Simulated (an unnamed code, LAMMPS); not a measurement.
**Site preference of Zr in place of Ti in glassy 39BaO-61TiO2 (mol %) (94 atoms)**

At which site of glassy 39BaO-61TiO2 (mol %) (94 atoms) does Zr in place of Ti cost least, and what about the site decides it?

Calculated with the unnamed code; Kohn-Sham DFT, r2SCAN, PAW (set soft_2), plane waves.

**1. Starting point**

The cell holds 94 atoms: 14 Ba, 22 Ti and 58 O. Its edges and angles: a = 11.335 Å, b = 11.335 Å, c = 11.335 Å, α = 90.0°, β = 90.0°, γ = 90.0°. 94 atoms (14 Ba, 22 Ti, 58 O) placed at random at 4.7 g/cm³, melted at 4000 K for 10 ps at fixed volume with the Morse and Coulomb pair potential with partial charges (Pedone, Malavasi, Menziani, Cormack and Segre, J. Phys. Chem. B 110, 11780 (2006)). Quenched from 4000 K to 300 K at 50 K/ps and fixed volume, held 10 ps at zero pressure, then minimised at fixed cell.

What the set-up can't give: The quench rate of 50 K/ps is many orders above laboratory rates, so the cell is likely richer in defects and strain than a real sample. The network of bonds at the start is that of the classical potential that made the cell, and needn't be the one that DFT or experiment would give. Sampling is at Γ alone, for a cell whose shortest periodic width is 11 Å. The levels lack spin–orbit coupling, which is large for the heavy elements here.

**2. Single point at the start**

The forces at the start show how far the geometry lies from a minimum of this functional.

The input, input.yaml:

```yaml
crystal:
  lattice:
    - [11.33512, 0.0, 0.0]
    - [0.0, 11.33512, 0.0]
    - [0.0, 0.0, 11.33512]
  atoms:
    - { symbol: Ba, position: [0.67328, 0.91491, 0.90609] }
    - { symbol: Ba, position: [0.71754, 0.17376, 0.13267] }
    - { symbol: Ba, position: [0.19606, 0.12174, 0.24603] }
    - { symbol: Ba, position: [0.9816, 0.66978, 0.24039] }
    - { symbol: Ba, position: [0.25928, 0.75016, 0.79577] }
    - { symbol: Ba, position: [0.14156, 0.18805, 0.61913] }
    - { symbol: Ba, position: [0.39702, 0.96273, 0.59145] }
    - { symbol: Ba, position: [0.80281, 0.38427, 0.5913] }
    - { symbol: Ba, position: [0.41518, 0.00087, 0.93077] }
    - { symbol: Ba, position: [0.69607, 0.9343, 0.55115] }
    - { symbol: Ba, position: [0.69351, 0.4418, 0.91908] }
    - { symbol: Ba, position: [0.47547, 0.60681, 0.09218] }
    - { symbol: Ba, position: [0.87671, 0.66694, 0.90589] }
    - { symbol: Ba, position: [0.84745, 0.67293, 0.55133] }
    - { symbol: Ti, position: [0.49094, 0.96713, 0.26605] }
    - { symbol: Ti, position: [0.17348, 0.19943, 0.93691] }
    - { symbol: Ti, position: [0.48645, 0.68334, 0.43407] }
    - { symbol: Ti, position: [0.25174, 0.7917, 0.15013] }
    - { symbol: Ti, position: [0.60466, 0.19952, 0.76041] }
    - { symbol: Ti, position: [0.59276, 0.20583, 0.43198] }
    - { symbol: Ti, position: [0.94449, 0.38433, 0.10567] }
    - { symbol: Ti, position: [0.7023, 0.48377, 0.28825] }
    - { symbol: Ti, position: [0.16733, 0.50545, 0.99354] }
    - { symbol: Ti, position: [0.96871, 0.92281, 0.76459] }
    - { symbol: Ti, position: [0.3773, 0.42686, 0.78894] }
    - { symbol: Ti, position: [0.09914, 0.49537, 0.68995] }
    - { symbol: Ti, position: [0.21784, 0.64596, 0.44083] }
    - { symbol: Ti, position: [0.34448, 0.37666, 0.38505] }
    - { symbol: Ti, position: [0.73428, 0.81346, 0.20682] }
    - { symbol: Ti, position: [0.56658, 0.66574, 0.73484] }
    - { symbol: Ti, position: [0.89408, 0.18596, 0.86401] }
    - { symbol: Ti, position: [0.09072, 0.9065, 0.49923] }
    - { symbol: Ti, position: [0.89788, 0.097, 0.3712] }
    - { symbol: Ti, position: [0.43275, 0.26944, 0.11086] }
    - { symbol: Ti, position: [0.98665, 0.96336, 0.0653] }
    - { symbol: Ti, position: [0.05318, 0.37471, 0.40036] }
    - { symbol: O, position: [0.74385, 0.11965, 0.38224] }
    - { symbol: O, position: [0.94652, 0.5355, 0.7225] }
    - { symbol: O, position: [0.82444, 0.51475, 0.38528] }
    - { symbol: O, position: [0.76212, 0.24494, 0.79021] }
    - { symbol: O, position: [0.13729, 0.55251, 0.84439] }
    - { symbol: O, position: [0.04307, 0.40151, 0.56338] }
    - { symbol: O, position: [0.32852, 0.45837, 0.94013] }
    - { symbol: O, position: [0.13217, 0.3478, 0.0205] }
    - { symbol: O, position: [0.34628, 0.74256, 0.50209] }
    - { symbol: O, position: [0.09469, 0.7685, 0.43389] }
    - { symbol: O, position: [0.16481, 0.61188, 0.60056] }
    - { symbol: O, position: [0.85615, 0.85301, 0.10627] }
    - { symbol: O, position: [0.20145, 0.63521, 0.07667] }
    - { symbol: O, position: [0.43979, 0.56519, 0.75128] }
    - { symbol: O, position: [0.8676, 0.05596, 0.96598] }
    - { symbol: O, position: [0.95822, 0.98721, 0.46733] }
    - { symbol: O, position: [0.54636, 0.37026, 0.08289] }
    - { symbol: O, position: [0.48266, 0.13238, 0.18432] }
    - { symbol: O, position: [0.88257, 0.29118, 0.99473] }
    - { symbol: O, position: [0.27528, 0.70415, 0.28368] }
    - { symbol: O, position: [0.92251, 0.06926, 0.74186] }
    - { symbol: O, position: [0.51932, 0.81642, 0.34405] }
    - { symbol: O, position: [0.57267, 0.57129, 0.34515] }
    - { symbol: O, position: [0.63088, 0.67716, 0.89445] }
    - { symbol: O, position: [0.44639, 0.27775, 0.44768] }
    - { symbol: O, position: [0.79156, 0.82212, 0.35008] }
    - { symbol: O, position: [0.9938, 0.52205, 0.04785] }
    - { symbol: O, position: [0.57087, 0.04913, 0.72528] }
    - { symbol: O, position: [0.96361, 0.22862, 0.42587] }
    - { symbol: O, position: [0.84193, 0.83779, 0.72896] }
    - { symbol: O, position: [0.35928, 0.35007, 0.22902] }
    - { symbol: O, position: [0.67925, 0.55222, 0.70588] }
    - { symbol: O, position: [0.59361, 0.15815, 0.927] }
    - { symbol: O, position: [0.52277, 0.05324, 0.40142] }
    - { symbol: O, position: [0.01449, 0.87933, 0.90743] }
    - { symbol: O, position: [0.34422, 0.93069, 0.21628] }
    - { symbol: O, position: [0.65119, 0.33481, 0.34371] }
    - { symbol: O, position: [0.09574, 0.08761, 0.02617] }
    - { symbol: O, position: [0.35052, 0.52511, 0.43473] }
    - { symbol: O, position: [0.11466, 0.52722, 0.37618] }
    - { symbol: O, position: [0.48902, 0.80785, 0.75944] }
    - { symbol: O, position: [0.62192, 0.92263, 0.16855] }
    [... 10 atom lines left out ...]
    - { symbol: O, position: [0.34894, 0.80312, 0.02329] }
    - { symbol: O, position: [0.31905, 0.20736, 0.02049] }
    - { symbol: O, position: [0.01374, 0.35276, 0.24195] }
    - { symbol: O, position: [0.57996, 0.70766, 0.5641] }
    - { symbol: O, position: [0.08235, 0.89166, 0.65839] }
    - { symbol: O, position: [0.93905, 0.05933, 0.22325] }
kpoints:
  mp_grid: { grid: [1, 1, 1] }
hamiltonian:
  xc: r2scan
scf:
  occupations: { method: fixed }
output:
  forces: true
```

Run with:

```bash
$ dft run input.yaml --threads 4 --pin off --max-ram 8192MiB --backend cpu --events-out ev --progress --plain --runs-dir out
```

Numbers of over 12 decimals in the logs are rounded to 6 here.

Output:

```text
[...]
Pseudopotentials: kind: paw
Pseudopotential: Ba, paw, valence charge 10, recommended cutoff 500 eV (meta_gga), Ba.paw
Pseudopotential: Ti, paw, valence charge 12, recommended cutoff 500 eV (meta_gga), Ti.paw
Pseudopotential: O, paw, valence charge 6, recommended cutoff 500 eV (meta_gga), O.paw
[... 6 lines on functional and potentials left out ...]
Crystal: 94 atoms, lattice volume = 1456.392 Å³
Basis set: ecut = 500 eV, 37121 PW (Γ), exchange–correlation on 360×360×360 points (64 copies of the dense FFT grid, shifted against one another)
Bands: 470, of which v1, the nominal top of the filled ones, is band 376 counted from 1 (375 counted from 0)
Symmetry: 1 space group operations
Space group: P1 (ITA 1), of the structure as read, at distance tolerance 1.1e-4 Å
k-points: 1
[... 10 lines on functional and potentials left out ...]
Initial density: superposition of atomic densities (neutral atoms: chi_scale 0, normalization atom), corrected by the library's trained network
Initial wavefunctions: pseudopotential atomic-orbital guess
[...]
SCF iter   1: F=—  HF=-171724.605435 eV  |F-HF|=—  |Δ(HF+E_count)|=         —  Δρ=1.97e-2  dr2=7.04e0  dr2_τ=5.14e0  ethr=1.77e-3  ⟨swp⟩=6.0  Hψ=1557  notcnv=0  defer=90
preconditioner: auto → Resta (q_TF=auto, 2.444 Å⁻¹)  ε∞=4.6  [insulator: Δε(μ)=3.265 eV  Ē_g=11.965 eV  n_scr=364 (ndim 8)  ℏωp=22.8 eV  f_vac=0.065  ε∞_Penn≈4.6]
[...]
SCF iter  11: F=—  HF=-171725.704165 eV  |F-HF|=—  |Δ(HF+E_count)|=   2.61e-7  Δρ=2.93e-6  dr2=1.60e-7  dr2_τ=1.20e-8  ethr=1.06e-10  ⟨swp⟩=2.0  Hψ=599  notcnv=0  defer=91
SCF iter  12: F=-171725.704165 eV  HF=-171725.704165 eV  |F-HF|=3.78e-8  |Δ(HF+E_count)|=   5.99e-8  Δρ=2.20e-6  dr2=8.13e-8  dr2_τ=8.00e-9  ethr=1.33e-11  ⟨swp⟩=4.0  Hψ=1601  notcnv=0
SCF 1 converged in 12 iterations: F = -171725.704165 eV  dr2 = 8.13e-8
[...]
SCF converged after 12 iterations
Free energy (F): -171725.704165 eV
Harris-Foulkes:  -171725.704165 eV  (|F-HF|=3.78e-8)
Internal energy: -171725.704165 eV  (E = F + TS)
E sigma→0 (E₀):  -171725.704165 eV
Fermi energy:    6.957014 eV
--- Per-component energies (eV) ---
[...]
Σ components = -171725.704165   (vs F -171725.704165, Δ=0.00e0)
--- Forces (eV/Å), atoms counted from 1 ---
  atom   1  Ba     1.23281117    -0.15611762    -0.21229648
  atom   2  Ba    -0.02014698     0.02836272     0.03264641
  atom   3  Ba    -0.05100374    -0.01369378    -0.33121336
  atom   4  Ba     0.33204774    -0.21036426    -0.06372070
[...]
atom  94  O      0.59033935    -0.07902923    -1.21228122
  max |Σ_I F_I| component: 1.59e-4 eV/Å
```

Wall time 73 s (4 threads of Arm Neoverse V1, shared host); peak memory 4.5 GiB; 4.7 min of CPU time.

The column dr2 measures how far the density is from self-consistency, as an energy; F and HF (Harris–Foulkes) agree once it is small.

The r.m.s. force at the start is 0.70 eV/Å.

**3. Relaxation**

The atoms are relaxed in the fixed cell, aiming at the force tolerance of the input.

The input, input.yaml:

```yaml
crystal:
  lattice:
    - [11.33512, 0.0, 0.0]
    - [0.0, 11.33512, 0.0]
    - [0.0, 0.0, 11.33512]
  atoms:
    [... the 94 atom lines of step 2 ...]
kpoints:
  mp_grid: { grid: [1, 1, 1] }
hamiltonian:
  xc: r2scan
scf:
  occupations: { method: fixed }
output:
  forces: true
relax:
  f_tol: 0.05
  max_steps: 120
```

Output:

```text
Engine: dft, aarch64-unknown-linux-gnu
Pseudopotentials: kind: paw
Pseudopotential: Ba, paw, valence charge 10, recommended cutoff 500 eV (meta_gga), Ba.paw
Pseudopotential: Ti, paw, valence charge 12, recommended cutoff 500 eV (meta_gga), Ti.paw
Pseudopotential: O, paw, valence charge 6, recommended cutoff 500 eV (meta_gga), O.paw
Functional definition: r2SCAN
  parameter k0 = 0.174
  parameter k1 = 0.065
  parameter a1 = 4.9479
  exchange = r2scan_x(k0 = k0, k1 = k1, a1 = a1)
  correlation = r2scan_c
Crystal: 94 atoms, lattice volume = 1456.392 Å³
Basis set: ecut = 500 eV, 37121 PW (Γ), exchange–correlation on 360×360×360 points (64 copies of the dense FFT grid, shifted against one another)
Bands: 470, of which v1, the nominal top of the filled ones, is band 376 counted from 1 (375 counted from 0)
Symmetry: 1 space group operations
Space group: P1 (ITA 1), of the structure as read, at distance tolerance 1.1e-4 Å
k-points: 1
Non-local potential: Ba, projectors of the file, l = 0: 3, l = 1: 2, l = 2: 2, l = 3: 2
Non-local potential: Ti, projectors of the file, l = 0: 3, l = 1: 2, l = 2: 3, l = 3: 1
Non-local potential: O, projectors of the file, l = 0: 2, l = 1: 2, l = 2: 1
PAW form: soft (Blöchl's): semilocal exchange-correlation on the pseudo side does not see the compensation charge
PAW frozen core: Ba, regenerated for the run's functional (the file was generated under x = pbe(κ = 0.804, μ = 0.219515), c = pbe(β = 0.066725))
PAW frozen core: Ti, regenerated for the run's functional (the file was generated under x = pbe(κ = 0.804, μ = 0.219515), c = pbe(β = 0.066725))
PAW frozen core: O, regenerated for the run's functional (the file was generated under x = pbe(κ = 0.804, μ = 0.219515), c = pbe(β = 0.066725))
PAW one-centre angular grid: Ba, 302 points (default); XC on 160 Gauss nodes
PAW one-centre angular grid: Ti, 590 points (default); XC on 160 Gauss nodes
PAW one-centre angular grid: O, 302 points (default); XC on 160 Gauss nodes
Initial density: superposition of atomic densities (neutral atoms: chi_scale 0, normalization atom), corrected by the library's trained network
Initial wavefunctions: pseudopotential atomic-orbital guess
Functional: x = r2scan, c = r2scan; τ floored in thin density (d = 2e-4 eV/Å³)
SCF iter   1: F=—  HF=-171724.605434 eV  |F-HF|=—  |Δ(HF+E_count)|=         —  Δρ=1.97e-2  dr2=7.04e0  dr2_τ=5.14e0  ethr=1.77e-3  ⟨swp⟩=6.0  Hψ=1557  notcnv=0  defer=90
preconditioner: auto → Resta (q_TF=auto, 2.444 Å⁻¹)  ε∞=4.6  [insulator: Δε(μ)=3.265 eV  Ē_g=11.965 eV  n_scr=364 (ndim 8)  ℏωp=22.8 eV  f_vac=0.065  ε∞_Penn≈4.6]
SCF iter   2: F=—  HF=-171725.890213 eV  |F-HF|=—  |Δ(HF+E_count)|=    1.28e0  Δρ=1.12e-2  dr2=1.19e0  dr2_τ=4.25e-1  ethr=9.37e-4  ⟨swp⟩=3.0  Hψ=862  notcnv=0  defer=92
[...]
relax step   5: F+E_penalty+E_count = -171730.54880199 eV  Δ(F+E_penalty+E_count) = -2.539e-1 eV  max|allowed force component| = 3.641e-1 eV/Å  Δτ_max = 0.2000 Å  (7 SCF iters, dr2 threshold 1.00e-4 eV, accepted)
relax step  10: F+E_penalty+E_count = -171730.85519356 eV  Δ(F+E_penalty+E_count) = -3.402e-2 eV  max|allowed force component| = 1.380e-1 eV/Å  Δτ_max = 0.0347 Å  (8 SCF iters, dr2 threshold 3.82e-6 eV, accepted)
relax step  15: F+E_penalty+E_count = -171731.10333875 eV  Δ(F+E_penalty+E_count) = -3.979e-2 eV  max|allowed force component| = 1.363e-1 eV/Å  Δτ_max = 0.1000 Å  (8 SCF iters, dr2 threshold 6.91e-6 eV, accepted)
relax step  20: F+E_penalty+E_count = -171731.51361294 eV  Δ(F+E_penalty+E_count) = -8.895e-2 eV  max|allowed force component| = 2.473e-1 eV/Å  Δτ_max = 0.1900 Å  (7 SCF iters, dr2 threshold 3.37e-5 eV, accepted)
relax step  25: F+E_penalty+E_count = -171732.08295653 eV  Δ(F+E_penalty+E_count) = -1.563e-1 eV  max|allowed force component| = 2.606e-1 eV/Å  Δτ_max = 0.2000 Å  (7 SCF iters, dr2 threshold 1.00e-4 eV, accepted)
relax step  28: F+E_penalty+E_count = -171732.18810695 eV  Δ(F+E_penalty+E_count) = -3.137e-2 eV  max|allowed force component| = 1.637e-1 eV/Å  Δτ_max = 0.0727 Å  (7 SCF iters, dr2 threshold 3.18e-5 eV, accepted)
[...]
Step cancelled. What follows is not a result of the run: it is the report of the last solve that finished, which converged after 7 SCF iterations.
Free energy (F): -171732.188107 eV
Harris-Foulkes:  -171732.188110 eV  (|F-HF|=3.11e-6)
Internal energy: -171732.188107 eV  (E = F + TS)
E sigma→0 (E₀):  -171732.188107 eV
Fermi energy:    6.902915 eV
--- Per-component energies (eV) ---
  E_band       = -6434.637050
  E_kinetic    = 18601.957095
  E_local      = -59119.598886  (includes V_loc(G=0)·N_el)
  E_nonlocal   = 3582.699669
  E_hartree    = 23752.607981
  E_xc         = -8550.300238
  E_vxc        = -11203.402977  (∫ρ·V_xc dr)
  E_paw        = -105996.033410  (= ΣΔE_a)
  E_vpaw       = -6514.049033  (= ΣTr[D̂ρ^β])
  E_aug_tail   = 0.060788  (compensation charges beyond the density's cutoff)
  E_vtau       = 712.490976  (kinetic-family band-sum trace: ∫τ·v_τ [+ j·A + Jᵃ·Aᵃ] dr)
  E_ewald      = -43997.138299
  E_core_change = -6.442808  (= ΣΔE_core)
  E_smearing   = -0.000000  (= −TS)
  E_closure    = -0.000000  (closes the sum)
  Σ components = -171732.188107   (vs F -171732.188107, Δ=0.00e0)
--- Forces (eV/Å), atoms counted from 1 ---
  atom   1  Ba    -0.02099794     0.01151341     0.00312601
  atom   2  Ba    -0.00411888    -0.03578467     0.01244943
  atom   3  Ba     0.05186117    -0.00281552    -0.05592631
  atom   4  Ba    -0.00499955    -0.00408891    -0.00574968
  atom   5  Ba     0.00537786    -0.01010166     0.00055558
  atom   6  Ba    -0.01874663     0.03419907     0.03135885
  atom   7  Ba     0.04009682     0.01378592     0.02042258
  atom   8  Ba     0.01263718    -0.02647296     0.02939186
[...]
atom  13  Ba    -0.00410695    -0.00396326     0.00037603
  atom  14  Ba     0.02096800    -0.03643044     0.02043353
[...]
atom  93  O      0.01822992     0.00391590    -0.05693826
  atom  94  O      0.00939223     0.01075780     0.02504338
  max |Σ_I F_I| component: 1.35e-3 eV/Å
End of that report.
Error: SIGTERM received: cancelled by the caller after 3 completed SCF iterations
```

Elapsed: 24 min, on 4 threads; peak memory 4.5 GiB.

The relaxation was stopped at its limit after 28 steps, 6.48 eV below its start, with a largest force component of 0.16 eV/Å.

**4. Single point at the relaxed geometry**

The electronic structure is read at the final geometry, in a run of its own.

The input, input.yaml:

```yaml
crystal:
  lattice:
    - [11.33512, 0.0, 0.0]
    - [0.0, 11.33512, 0.0]
    - [0.0, 0.0, 11.33512]
  atoms:
    - { symbol: Ba, position: [0.67775, 0.90115, 0.90952] }
    - { symbol: Ba, position: [0.72268, 0.17671, 0.13222] }
    - { symbol: Ba, position: [0.17771, 0.14279, 0.25119] }
    - { symbol: Ba, position: [0.00269, 0.65798, 0.24531] }
    - { symbol: Ba, position: [0.25064, 0.72381, 0.83446] }
    - { symbol: Ba, position: [0.13998, 0.196, 0.63234] }
    [... 82 atom lines left out ...]
    - { symbol: O, position: [0.32485, 0.79625, 0.05391] }
    - { symbol: O, position: [0.31756, 0.19948, 0.06388] }
    - { symbol: O, position: [0.02287, 0.4125, 0.24636] }
    - { symbol: O, position: [0.56249, 0.73537, 0.58053] }
    - { symbol: O, position: [0.0884, 0.90447, 0.67721] }
    - { symbol: O, position: [0.94085, 0.05881, 0.19236] }
kpoints:
  mp_grid: { grid: [1, 1, 1] }
hamiltonian:
  xc: r2scan
scf:
  occupations: { method: fixed }
output:
  forces: true
  stress: true
  populations: true
  dos:
    method: { smearing: { sigma: 0.1 } }
    de: 0.1
    projected: { site_lists: { Ba: [Ba], O: [O], Ti: [Ti] } }
  eigenvalues: true
  write_density: true
  write_potential: true
  volumetric_format: npy
```

Output:

```text
[...]
Crystal: 94 atoms, lattice volume = 1456.392 Å³
Basis set: ecut = 500 eV, 37121 PW (Γ), exchange–correlation on 360×360×360 points (64 copies of the dense FFT grid, shifted against one another)
Bands: 470, of which v1, the nominal top of the filled ones, is band 376 counted from 1 (375 counted from 0)
Symmetry: 1 space group operations
[...]
k-points: 1
[...]
SCF iter   1: F=—  HF=-171731.044646 eV  |F-HF|=—  |Δ(HF+E_count)|=         —  Δρ=1.98e-2  dr2=7.29e0  dr2_τ=4.99e0  ethr=1.77e-3  ⟨swp⟩=5.0  Hψ=1668  notcnv=0  defer=89
[...]
SCF iter  13: F=-171732.188126 eV  HF=-171732.188126 eV  |F-HF|=2.47e-9  |Δ(HF+E_count)|=   2.39e-9  Δρ=7.00e-7  dr2=8.08e-9  dr2_τ=9.54e-10  ethr=1.33e-11  ⟨swp⟩=7.0  Hψ=2558  notcnv=0
SCF 1 converged in 13 iterations: F = -171732.188126 eV  dr2 = 8.08e-9
[...]
SCF converged after 13 iterations
Free energy (F): -171732.188126 eV
[...]
Internal energy: -171732.188126 eV  (E = F + TS)
E sigma→0 (E₀):  -171732.188126 eV
Fermi energy:    6.903027 eV
[...]
--- Forces (eV/Å), atoms counted from 1 ---
  atom   1  Ba    -0.02077226     0.01135949     0.00322006
  atom   2  Ba    -0.00424412    -0.03621657     0.01263493
  atom   3  Ba     0.05258587    -0.00225495    -0.05625128
  atom   4  Ba    -0.00495017    -0.00362491    -0.00471683
  atom   5  Ba     0.00522914    -0.00993287     0.00068593
  atom   6  Ba    -0.01754400     0.03543628     0.03202999
  atom   7  Ba     0.03977945     0.01372310     0.02046409
  atom   8  Ba     0.01204500    -0.02680233     0.02995432
  atom   9  Ba     0.02540811     0.00697639     0.01137753
  atom  10  Ba    -0.02857148     0.01295379     0.01811417
  atom  11  Ba    -0.00838006     0.02249490    -0.03953481
  atom  12  Ba     0.00455439    -0.00612401    -0.01224586
  atom  13  Ba    -0.00444390    -0.00380730    -0.00011921
  atom  14  Ba     0.02125957    -0.03683401     0.01974998
[...]
atom  93  O      0.01822849     0.00369606    -0.05694903
  atom  94  O      0.00933352     0.01092444     0.02496548
  max |Σ_I F_I| component: 9.35e-5 eV/Å
--- Stress (GPa, compression-positive) ---
       -1.314736      -0.175455      -1.016648
       -0.175455      -1.536228      -0.178687
       -1.016648      -0.178687      -1.963308
  P = ⅓ Tr σ = -1.6048 GPa (-16.048 kbar)
--- Band table (eV) ---
[...]
--- Löwdin populations: 94 sites ---
  site symbol       q [e]
     0     Ba      8.2257
     1     Ba      8.2231
     2     Ba      8.2083
[...]
93      O      6.8388
  spilling = 0.007272 (of n_electrons = 752.000000)
```

It took 1.7 min on 4 threads; peak memory 4.6 GiB.

Read from the output:

```yaml
free_energy: -171732.1881 eV
free_energy_per_atom: -1826.9382 eV/atom
scf_cycles: 13
pressure: -1.605 GPa
r_m_s_force_component: 0.03177 eV/Å
longest_force: 0.176 eV/Å
fermi_energy: 6.903 eV
spacing_of_highest_filled_and_lowest_empty_level: 2.749 eV
spilling_of_the_projection: 0.007272
```

(Part 1 of 2 ends here.)

[Logs are printed without paths, hosts, clocks, repeated set-up lines and the standing remarks that a program may print on its own settings, such as how far it seeks lower states.]

[Hosts, paths, dates, database ids (printed as entryN), source tags and the programs' standing remarks are cut or masked in the printed files.]
